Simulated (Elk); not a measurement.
# CaS (Oldhamite): convergence and level of theory in optics, part 2 of 2

Aim: to see which settings the spectrum of CaS (Oldhamite) depends on, and what each costs. The cell comes from an older database entry, whose edges can differ from later determinations, mostly by under a per cent.

Elk 11.2.3 (patched build); DFT, LDA, all-electron APW+lo, Dirac cores, scalar-relativistic bands, independent-particle optical response without local fields.

So far. Step 8 (Ground state with TB-mBJ): With TB-mBJ the gap on the mesh is 3.39 eV, against 2.18 eV in the first ground state. Step 9 (Functional TB-mBJ): ε∞ goes from 5.48 to 4.18 and the main peak goes from 6.13 to 7.10 eV, at 5.2 times the base run's time with the bands' step included (this step alone took 1.1 s, against 0.99 s).

The database entry behind the starting cell differs from later determinations by our own check (0.1 to 0.3 % short, probably kX units), so it need not match the best structure at ambient conditions.

### Step 10. RPA with local fields, TB-mBJ

Local fields let the induced charge screen the field inside the cell, which as a rule lowers ε, most along directions where the density is uneven.

This step: DFT, mBJ, all-electron APW+lo, Dirac cores, scalar-relativistic bands, RPA, optical limit (Elk 11.2.3 (patched build)).

elk.in reads:

```
tasks
  320

fxctype
  1

gmaxrf
  2.0

optcomp
  1 1

xctype
  100 208 12

metagga
  .true.

nempty
  12

lorbcnd
  .true.

rgkmax
  7.0

swidth
  0.0055124

wplot
  400 100 0
  0.0 0.58799

sppath
  './'

avec
  0.000000000000 5.372491372311 5.372491372311
  5.372491372311 0.000000000000 5.372491372311
  5.372491372311 5.372491372311 0.000000000000

atoms
  2
  'Ca.in'
  1
  0.000000000000 0.000000000000 0.000000000000   0.000 0.000 0.000
  'S.in'
  1
  0.500000000000 0.500000000000 0.500000000000   0.000 0.000 0.000

ngridk
  10 10 10
```

On the command line:

```bash
$ OMP_NUM_THREADS=4 elk
```

What it wrote:

```text
┌─────────────────────────────────┐
│ Elk code version 11.2.3 started │
└─────────────────────────────────┘

Info(readinput): parameters set by metagga option
 lmaxi : 2
 gmaxvr :    16.00000000
 nrmtscf :    3.000000000
 msmgmt : 4
 epspot :    1000000.000
 epsengy :   0.1000000000E-05
 rminall :   0.1000000000E-04

┌────────────────────┐
│ Current task : 320 │
└────────────────────┘

Info(tddftlr):
 Dielectric tensor written to EPSILON_TDDFT_ij.OUT
 Inverse written to EPSINV_TDDFT_ij.OUT
 Macroscopic part written to EPSM_TDDFT_ij.OUT
 for components
  i = 1, j = 1

 Faraday angle parameters Δδ and Δβ written to FARADAY.OUT
 MOKE Kerr angle written to KERR_TDDFT.OUT
 Magnetic linear dichroism (MLD) spectrum written to MLD.OUT

 Note that the q-vector is zero and therefore the head of the
 tensor is a 3 × 3 matrix and the wings are 3 × ngrf matrices

┌──────────────────┐
│ Elk code stopped │
└──────────────────┘
```

It took 3.6 min on 4 threads of Arm Neoverse V1, shared host; peak memory 0.09 GiB.

Read-outs, printed or worked out from the files:

* electronic dielectric constant ε∞, mean over x, y and z (by symmetry where fewer were run): 3.533
* main peak of Im epsilon, first axis: 7.153 eV

TB-mBJ gaps from this build of Elk lie 0.1 to 0.25 eV off published all-electron values in test cases.

The runs together. Table of Im ε by photon energy; read off at these points:

```tsv
photon energy (eV)	functional TB-mBJ	RPA with local fields, TB-mBJ
0.00	0	-
0.50	0.01000	0.00723
1.00	0.0209	0.0151
1.50	0.0338	0.0243
2.00	0.0506	0.0362
2.50	0.0748	0.0530
3.00	0.115	0.0806
3.50	0.202	0.139
4.00	0.610	0.408
4.50	2.25	1.45
5.00	3.31	2.17
5.50	4.22	2.80
6.00	4.98	3.48
6.50	6.49	4.76
7.00	7.25	4.88
7.12	7.81	5.79
7.16	7.63	5.85
7.50	5.09	3.82
7.84	6.20	4.66
8.00	5.80	4.62
8.50	5.41	4.54
9.00	4.36	4.26
9.50	3.09	3.06
10.00	2.44	2.72
10.50	1.64	1.63
11.00	1.50	1.28
11.50	1.52	1.19
12.00	1.33	0.935
12.50	1.67	1.16
13.00	1.58	1.21
13.50	1.50	1.28
14.00	1.04	1.03
14.50	1.08	0.861
15.00	0.951	0.853
15.50	0.570	0.948
```

Against “functional TB-mBJ”: ε∞ goes from 4.18 to 3.53 and the main peak goes from 7.10 to 7.15 eV, at 7.0 times that run's time with the bands' step included (this step alone took 3.6 min, against 1.1 s).

### Step 11. Bootstrap kernel, TB-mBJ

The bootstrap kernel takes its long-range strength from the dielectric function itself, with no typed parameter.

This step: DFT, mBJ, all-electron APW+lo, Dirac cores, scalar-relativistic bands, linear-response TDDFT with the bootstrap kernel, optical limit (Elk 11.2.3 (patched build)).

Changes to elk.in since step 10:

```diff
@@ -4,3 +4,3 @@
 fxctype
-  1
+  210
```

On the command line:

```bash
$ OMP_NUM_THREADS=4 elk
```

What it wrote:

```text
┌─────────────────────────────────┐
│ Elk code version 11.2.3 started │
└─────────────────────────────────┘

Info(readinput): parameters set by metagga option
 lmaxi : 2
 gmaxvr :    16.00000000
 nrmtscf :    3.000000000
 msmgmt : 4
 epspot :    1000000.000
 epsengy :   0.1000000000E-05
 rminall :   0.1000000000E-04

┌────────────────────┐
│ Current task : 320 │
└────────────────────┘
Info(tddftlr): done 10 bootstrap iterations
 head of matrix v⁻¹⸍² f_xc v⁻¹⸍² :   0.1893712716
  multiplied by -4π gives α :   -2.379709583

Info(tddftlr):
 Dielectric tensor written to EPSILON_TDDFT_ij.OUT
 Inverse written to EPSINV_TDDFT_ij.OUT
 Macroscopic part written to EPSM_TDDFT_ij.OUT
 for components
  i = 1, j = 1

 Faraday angle parameters Δδ and Δβ written to FARADAY.OUT
 MOKE Kerr angle written to KERR_TDDFT.OUT
 Magnetic linear dichroism (MLD) spectrum written to MLD.OUT

 Note that the q-vector is zero and therefore the head of the
 tensor is a 3 × 3 matrix and the wings are 3 × ngrf matrices

┌──────────────────┐
│ Elk code stopped │
└──────────────────┘
```

Elapsed: 3.6 min, on 4 threads; peak memory 0.09 GiB; 14 min of CPU time.

Numbers from this step:

| Property | Result |
| --- | --- |
| electronic dielectric constant ε∞, mean over x, y and z (by symmetry where fewer were run) | 4.024 |
| main peak of Im epsilon, first axis | 7.043 eV |

TB-mBJ gaps from this build of Elk lie 0.1 to 0.25 eV off published all-electron values in test cases.

The Im ε has structure finer than the step of the table below, so its rows give means over 0.5 eV, whole bins alone (the curve runs from 0.0400 to 16.0 eV). Peaks (eV: height): RPA with local fields, TB-mBJ 6.48: 4.80, 7.16: 5.85, 7.92: 4.77; bootstrap kernel, TB-mBJ 6.40: 6.47, 7.04: 6.87, 7.84: 5.00.

The runs together. Table of Im ε by photon energy; means over each step:

```tsv
photon energy (eV)	RPA with local fields, TB-mBJ	bootstrap kernel, TB-mBJ
0.5	0.00726	0.0104
1.0	0.0151	0.0218
1.5	0.0244	0.0355
2.0	0.0364	0.0538
2.5	0.0535	0.0811
3.0	0.0817	0.129
3.5	0.144	0.241
4.0	0.459	0.869
4.5	1.38	2.69
5.0	2.20	4.01
5.5	2.86	4.94
6.0	3.51	5.39
6.5	4.18	5.51
7.0	4.69	5.88
7.5	4.17	4.33
8.0	4.56	4.58
8.5	4.48	4.11
9.0	4.30	3.42
9.5	3.11	2.41
10.0	2.55	1.94
10.5	1.68	1.32
11.0	1.27	1.07
11.5	1.19	1.06
12.0	1.02	0.924
12.5	1.16	1.10
13.0	1.25	1.19
13.5	1.27	1.21
14.0	1.06	0.991
14.5	0.906	0.872
15.0	0.879	0.873
15.5	0.930	0.900
```

Against “RPA with local fields, TB-mBJ”: ε∞ goes from 3.53 to 4.02 and the main peak goes from 7.15 to 7.04 eV, at about the same cost with the bands' step included (this step alone took 3.6 min, against 3.6 min).

### Step 12. The ladder

Times include the step that made the bands; memory is that of the last step alone.

Times are for 4 threads of Arm Neoverse V1, shared host. The runs compared:

```tsv
no.	run	electronic dielectric constant ε∞, mean over x, y and z (by symmetry where fewer were run)	main peak of Im epsilon, first axis (eV)	time	memory (GiB)
1	independent particles	5.484	6.126	6.9 s	0.03
2	RPA with local fields	4.727	6.154	2.4 min	0.06
3	bootstrap kernel	5.300	6.101	2.3 min	0.08
4	functional PBE	5.169	6.297	8.1 s	0.03
5	functional TB-mBJ	4.180	7.104	36 s	0.05
6	RPA with local fields, TB-mBJ	3.533	7.153	4.2 min	0.09
7	bootstrap kernel, TB-mBJ	4.024	7.043	4.1 min	0.09
```

### Step 13. Results

- electronic dielectric constant ε∞, mean over x, y and z (by symmetry where fewer were run) (independent particles): 5.48
- main peak of Im epsilon, first axis: 6.13 eV

**Reading.** ε∞ moves most in “RPA with local fields, TB-mBJ” (-36 %), “bootstrap kernel, TB-mBJ, local fields included” (-27 %) and “functional TB-mBJ” (-24 %). On the mesh the gap is 2.18 eV and the least direct gap 3.00 eV, so on this mesh the band edges lie at different points. With PBE the gap on the mesh is 2.40 eV, against 2.18 eV in the first ground state. With TB-mBJ the gap on the mesh is 3.39 eV, against 2.18 eV in the first ground state. Across the runs of step 12 the electronic dielectric constant ε∞, mean over x, y and z (by symmetry where fewer were run) runs from 3.53 (RPA with local fields, TB-mBJ) to 5.48 (independent particles), while the wall time spans a factor of 36. In the base spectrum excitons and phonon-assisted transitions are missing, and so are local fields; LDA gaps are as a rule too small, which pulls the onset down and ε∞ up. Long-range and bootstrap kernels model the attraction of electron and hole only roughly. The sum runs over mesh points, so small or evenly spaced maxima can still be ripples of the mesh.

[Machine, clock and banner lines and Python warnings are left out of the logs.]

[Logs are printed without paths, hosts, clocks, repeated set-up lines and the standing remarks that a program may print on its own settings, such as how far it seeks lower states.]

[Hosts, paths, dates, database ids (printed as entryN), source tags and the programs' standing remarks are cut or masked in the printed files.]
